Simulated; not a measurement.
# SiC (F-43m): F_C, q = −1, part 2 of 2

Aim: the structure, spin and electronic states of F_C in SiC (F-43m) with charge −1. The model is a cell of 54 host atoms with 1 C taken out and 1 F put in.

Plane-wave PAW DFT, r2SCAN; relaxation and single points of a defect supercell at fixed charge in a uniform background.

So far: Set-up; Geometry, r2SCAN.

## 3. Single point on the relaxed structure

Level of this step: plane-wave PAW DFT, r2SCAN; single point of a charged defect supercell on the structure relaxed with r2SCAN; PAW set soft_1.

This run also reports how far each state near the gap is spread, and the spin density at the nuclei.

The input, qm1_M2.point/input.yaml:

```yaml
crystal:
  checkpoint: "../qm1_M2.relax.run"
  host: checkpoint
total_charge: -1
basis:
  ecutwfc: 500
  xc_grid: 2
hamiltonian:
  xc: r2scan
  pseudopotentials: { kind: paw, paw: { folder: soft_1 } }
kpoints:
  mp_grid: { grid: [2, 2, 2], shift: [0.5, 0.5, 0.5] }
magnetization:
  spin_polarized: true
  initial_magnetization: 2
  spin_locking: { lock_magnetization: hard }
scf:
  occupations: { method: fixed }
  max_iter: 60
output:
  forces: true
  eigenvalues: true
  charged_corrections:
    epsilon: 7.06
    static_epsilon: 10.43
    defect_position: [0.416667, 0.416667, 0.416667]
  eigenstates: { localisation: true }
  populations: true
  efg: {}
checkpoint:
  read: "../qm1_M2.relax.run"
  write: "../qm1_M2.point.run"
  compress: false
  write_wavefunctions: false
  write_every: 100000
```

Run with:

```bash
$ dft run input.yaml --threads 4 --pin off --max-ram 7536MiB --backend cpu --events-out ev --progress --plain --runs-dir out
```

Numbers of over 12 decimals in the logs are rounded to 6 here.

Output:

```text
[...]
crystal.checkpoint: the structure is that of <dir>, a `relax` run, at its step 17: its result, under r2scan at a charge of -1 e; 54 atoms read, 0 with a starting moment; crystal.structure_sha256 for this input is
[...]
Crystal: 54 atoms, lattice volume = 558.142 Å³
Basis set: ecut = 500 eV, 14163 PW (Γ), exchange–correlation on 144×144×144 points (8 copies of the dense FFT grid, shifted against one another)
Bands: 165, of which v1, the nominal top of the filled ones, is band 110 counted from 1 (109 counted from 0)
Symmetry: 1 space group operations
[...]
k-points: 4 of 8 (time reversal used)
[...]
Stability of the state it starts from, as read at its close in the collinear treatment: not read, because the mixer in use, unlike msr1, does not test its closes by its own steps (another_mixer); its run was given moments
Starting moments: Σ|m| = 2 μB on 54 of 54 sites; this step starts from the density that it was given
[...]
SCF iter   1: F=—  HF=-24606.961241 eV  |F-HF|=—  |Δ(HF+E_count)|=         —  Δρ=5.13e-7 (↑5.13e-7 ↓5.07e-7)  dr2=3.09e-9  dr2_τ=5.30e-11  dr2_m=1.57e-11  M=2.000 μB ∫|m|=2.169 μB  β_m=1.20  ethr=4.44e-12  ⟨swp⟩=3.5  Hψ=3080  notcnv=0
[...]
SCF iter   2: F=-24606.961241 eV  HF=-24606.961241 eV  |F-HF|=6.15e-10  |Δ(HF+E_count)|=  5.78e-10  Δρ=3.76e-7 (↑3.76e-7 ↓3.76e-7)  dr2=1.75e-9  dr2_τ=2.81e-11  dr2_m=1.84e-12  M=2.000 μB ∫|m|=2.169 μB  ethr=1.40e-12  ⟨swp⟩=2.0  Hψ=2232  notcnv=0
SCF 1 converged in 2 iterations: F = -24606.961241 eV  dr2 = 1.75e-9
[...]
this state was not tested for a lower state beside it, because the mixer in use, unlike msr1, does not test its closes by its own steps (another_mixer; see scf.mixing.algorithm and scf.lower_state_search)
SCF converged after 2 iterations
Magnetization: 2.0000 μB (111.0000 up, 109.0000 down)
Absolute magnetization: 2.1741 μB (∫|ρ↑−ρ↓|, with the PAW one-centre terms)
[...]
Per-site moments (μB) at R_I (Å): [(0.00264151, 0.770809), (0.014389, 0.770809), (0.00874472, 0.774643), [... 51 left out ...]
Free energy (F): -24606.961241 eV
[...]
Internal energy: -24606.961241 eV  (E = F + TS)
E sigma→0 (E₀):  -24606.961241 eV
Fermi energy:    11.648971 (↑ 11.648971, ↓ 11.200006) eV
[...]
--- Forces (eV/Å), atoms counted from 1 ---
  atom   1  Si     0.00891920     0.00503683     0.00384142
  atom   2  C      0.00283622    -0.00956874    -0.00534632
  [... 23 atoms left out ...]
  atom  26  C      0.00726196     0.00221793    -0.00187492
  atom  27  Si    -0.00425621    -0.00061327    -0.00070719
  atom  28  F      0.00344791    -0.00441100    -0.00563521
  atom  29  Si     0.00301549     0.00367602    -0.00261747
  [... 2 atoms left out ...]
  atom  32  C     -0.00287677     0.00065765    -0.00190356
  atom  33  Si     0.00323880    -0.00287172     0.00253927
  [... 6 atoms left out ...]
  atom  40  C      0.00537598    -0.00220239     0.00199639
  [... 3 atoms left out ...]
  atom  44  C      0.00174394     0.00235592     0.00144863
  atom  45  Si     0.00259529    -0.00600239    -0.00107840
  atom  46  C     -0.00281397    -0.00281436    -0.00250948
  [... 8 atoms left out ...]
  max |Σ_I F_I| component: 2.35e-3 eV/Å
--- PAW observables at the nuclei: V_zz in 10²¹ V/m², potentials from the cell's mean, atoms counted from 1 ---
  [... 50 lines on atoms farther from the defect left out ...]
  atom  26  C  V_zz =    +0.475587   η = 0.6799   by run symmetry: allowed
            electrostatic potential = -418.488686 V   contact ρ = 865.766285 e/Å³   contact ρ_s (e/Å³): all electrons +0.180635, valence +0.188777
  atom  27  Si V_zz =    +4.277165   η = 0.1228   by run symmetry: allowed
[...]
atom  28  F  V_zz =   +10.328577   η = 0.0210   by run symmetry: allowed
[...]
atom  29  Si V_zz =    +3.790178   η = 0.1271   by run symmetry: allowed
[...]
atom  32  C  V_zz =    +0.476948   η = 0.5881   by run symmetry: allowed
[...]
atom  33  Si V_zz =    +3.800616   η = 0.1266   by run symmetry: allowed
[...]
atom  40  C  V_zz =    +0.217679   η = 0.8299   by run symmetry: allowed
[...]
atom  44  C  V_zz =    +0.216536   η = 0.8323   by run symmetry: allowed
[...]
atom  45  Si V_zz =    +7.674632   η = 0.0122   by run symmetry: allowed
[...]
atom  46  C  V_zz =    +0.244365   η = 0.5179   by run symmetry: allowed
[...]
--- Charged-cell corrections in eV (Makov–Payne, q = -1.000 e, ε = 7.060 of the electrons, 10.430 with the ions) ---
[...]
E_corr1          = +0.357746  (monopole, q²α_M/2εL)
  F Makov-Payne    = n/a  (the rows are of the electrons' constant alone; dft place-levels tells what screens the charge)
[...]
--- Band table (eV; the first three rows and the last of 8) ---
[...]
[... further k-points left out ...]
--- Löwdin populations: 54 sites ---
  site symbol       q [e]    m [muB]
     0     Si      2.9657     0.0097
     1      C      4.9904     0.0245
  [... 23 atoms left out ...]
    25      C      4.9841     0.0289
    26     Si      3.1351     0.3032
    27      F      7.4619     0.0189
    28     Si      3.1457     0.2964
  [... 2 atoms left out ...]
    31      C      4.9826     0.0327
    32     Si      3.1455     0.2968
  [... 6 atoms left out ...]
    39      C      5.0041     0.0244
  [... 3 atoms left out ...]
    43      C      5.0041     0.0243
    44     Si      2.7591    -0.0090
    45      C      5.0052     0.0206
  [... 8 atoms left out ...]
  spilling = 0.011748 (of n_electrons = 220.000000)
```

Run time: 50 s. Hardware: 4 threads of Intel Xeon Platinum 8259CL at 2.50GHz (Skylake/Cascade Lake), shared host; peak memory 2.8 GiB.

States next to the filling edge at the first k-point, on the run's own zero (eigenstates.tsv). The participation number counts the atoms that a state is spread over, of 54; bands count from 0.

| spin | band | energy (eV) | occupation | participation | largest share on | share |
| --- | --- | --- | --- | --- | --- | --- |
| down | 103 | 8.465 | 1.00 | 32.8 | C16 | 0.06 |
| down | 104 | 8.579 | 1.00 | 37.9 | C2 | 0.05 |
| down | 105 | 8.614 | 1.00 | 35.4 | C34 | 0.06 |
| down | 106 | 9.033 | 1.00 | 34.5 | C42 | 0.05 |
| down | 107 | 9.035 | 1.00 | 34.5 | C50 | 0.05 |
| down | 108 | 11.200 | 1.00 | 24.6 | Si29 | 0.10 |
| down | 109 | 11.891 | 0.00 | 34.4 | Si29 | 0.07 |
| down | 110 | 12.104 | 0.00 | 38.1 | Si27 | 0.08 |
| down | 111 | 12.371 | 0.00 | 36.2 | Si27 | 0.08 |
| down | 112 | 12.744 | 0.00 | 45.7 | Si1 | 0.04 |
| down | 113 | 12.848 | 0.00 | 44.7 | Si33 | 0.04 |
| up | 105 | 8.575 | 1.00 | 36.3 | C34 | 0.05 |
| up | 106 | 9.002 | 1.00 | 33.8 | C38 | 0.05 |
| up | 107 | 9.007 | 1.00 | 34.3 | C36 | 0.05 |
| up | 108 | 10.476 | 1.00 | 22.4 | Si29 | 0.11 |
| up | 109 | 11.157 | 1.00 | 24.0 | Si29 | 0.10 |
| up | 110 | 11.333 | 1.00 | 18.0 | Si27 | 0.17 |
| up | 111 | 12.211 | 0.00 | 43.5 | Si45 | 0.05 |
| up | 112 | 12.658 | 0.00 | 45.9 | Si1 | 0.04 |
| up | 113 | 12.697 | 0.00 | 43.8 | Si35 | 0.04 |
| up | 114 | 12.964 | 0.00 | 47.8 | Si37 | 0.04 |
| up | 115 | 13.264 | 0.00 | 38.1 | Si39 | 0.05 |

Under r2SCAN at the first k-point of a 2×2×2 shifted mesh, the highest filled state is spin up, spread over 18 of 54 atoms, and the lowest empty one, 0.56 eV above it, is spin down, spread over 34 of 54 atoms.

Valence electrons by atom (Löwdin), nearest atoms first, with the excess over far atoms of the same element, which can also hold differences between inequivalent host sites (the log counts sites from 0):

| atom | distance from the centre (Å) | electrons | excess |
| --- | --- | --- | --- |
| F28 | 0.35 | 7.462 | - |
| Si45 | 2.04 | 2.759 | -0.207 |
| Si27 | 2.37 | 3.135 | 0.169 |
| Si33 | 2.38 | 3.146 | 0.179 |
| Si29 | 2.39 | 3.146 | 0.179 |
| C44 | 3.08 | 5.004 | 0.015 |
| C46 | 3.08 | 5.005 | 0.016 |
| C40 | 3.08 | 5.004 | 0.015 |

The largest moments in the atoms' spheres: Si27 0.06, Si33 0.06, Si29 0.06, F28 0.02, C24 0.02, C32 0.02 μB.

Contact couplings A = (2/3) μ0 ge μB gN μN ρs / (2S h), for each element's most abundant magnetic isotope:

| atom | isotope | distance from the centre (Å) | contact spin density (e/Å³) | A (MHz) |
| --- | --- | --- | --- | --- |
| F28 | 19F | 0.35 | 0.297 | 92.7 |
| Si33 | 29Si | 2.38 | 0.751 | -49.4 |
| Si29 | 29Si | 2.39 | 0.75 | -49.4 |
| Si27 | 29Si | 2.37 | 0.725 | -47.8 |
| Si21 | 29Si | 4.75 | 0.395 | -26.0 |
| Si25 | 29Si | 4.76 | 0.395 | -26.0 |
| Si19 | 29Si | 4.75 | 0.295 | -19.4 |
| C20 | 13C | 5.33 | 0.195 | 16.3 |
| C24 | 13C | 3.11 | 0.192 | 16.0 |
| C32 | 13C | 3.10 | 0.192 | 16.0 |

From the caveats of place-levels on the r2SCAN run of this state at a 2×2×2 shifted mesh, each cut to its opening words:

- charge −1 (2 μB): it parts from the run at its places by a charge that spreads by about 2.5 Å along one vector (1.3 Å or more is wide), by its potential at epsilon 7.06, taken [...]
- charge −1 (2 μB): flagged: stability check not made

## 4. Outcome

```yaml
charge: −1
total_moment: 2.00 μB, locked in the input
energy_over_the_lowest_state_of_this_charge_uncorrected: 0.44 eV
energy_gained_in_the_first_finished_relaxation_of_this_state_as_set_up: 4.71 eV, from the randomly displaced start
largest_displacement_from_the_ideal_sites: 0.50 Å
neighbours_of_f28: Si 1.69, Si 2.51, Si 2.52, Si 2.52, C 2.80, C 2.80, C 2.80 Å
move_of_f28_off_its_site: 0.35 Å
highest_filled_state_at_the_first_k_point: spin up, spread over 18 of 54 atoms
lowest_empty_state_at_the_first_k_point: 0.56 eV above it, spin down, spread over 34 of 54 atoms
```

What this shows: At charge −1 the cell relaxes by 4.71 eV from its start (a figure that depends in part on that start) in its first finished relaxation; after the last one (r2SCAN) atoms stand up to 0.50 Å from the ideal sites; at the first k-point the highest filled state is spread over 18 of 54 atoms and the lowest empty one lies 0.56 eV above it. place-levels (r2SCAN) holds charge −1 at 0 μB (lowest) and 2 μB (0.45 eV over the lowest), and puts (0/−1) at 1.78 eV (with band filling) above the valence top, with a gap of 1.71 eV. Another run of this charge, with another spin or start, lies 0.44 eV lower under r2SCAN at a 2×2×2 shifted mesh, so this is not the ground state. The energy fell by 4.707 eV from the randomly displaced start; against the sites as typed, Si33 ends farthest off, by 0.50 Å, once the mean shift is taken out. Under r2SCAN the spin or a carrier reads as spread out; as far as it is, those hyperfine couplings shrink as the cell grows and aren't those of a centre alone. Keep in mind: r2SCAN makes the gap too small and tends to spread out bound carriers.

[Logs are printed without paths, hosts, clocks, repeated set-up lines and the standing remarks that a program may print on its own settings, such as how far it seeks lower states.]

[Hosts, paths, dates, database ids (printed as entryN), source tags and the programs' standing remarks are cut or masked in the printed files.]

[A defect's name tells the site on which it was built; relaxed atoms can leave that site.]

[For some hosts the program warned that the k-mesh of the response run may be too coarse for force constants and the static dielectric constant; such warnings are not shown here.]
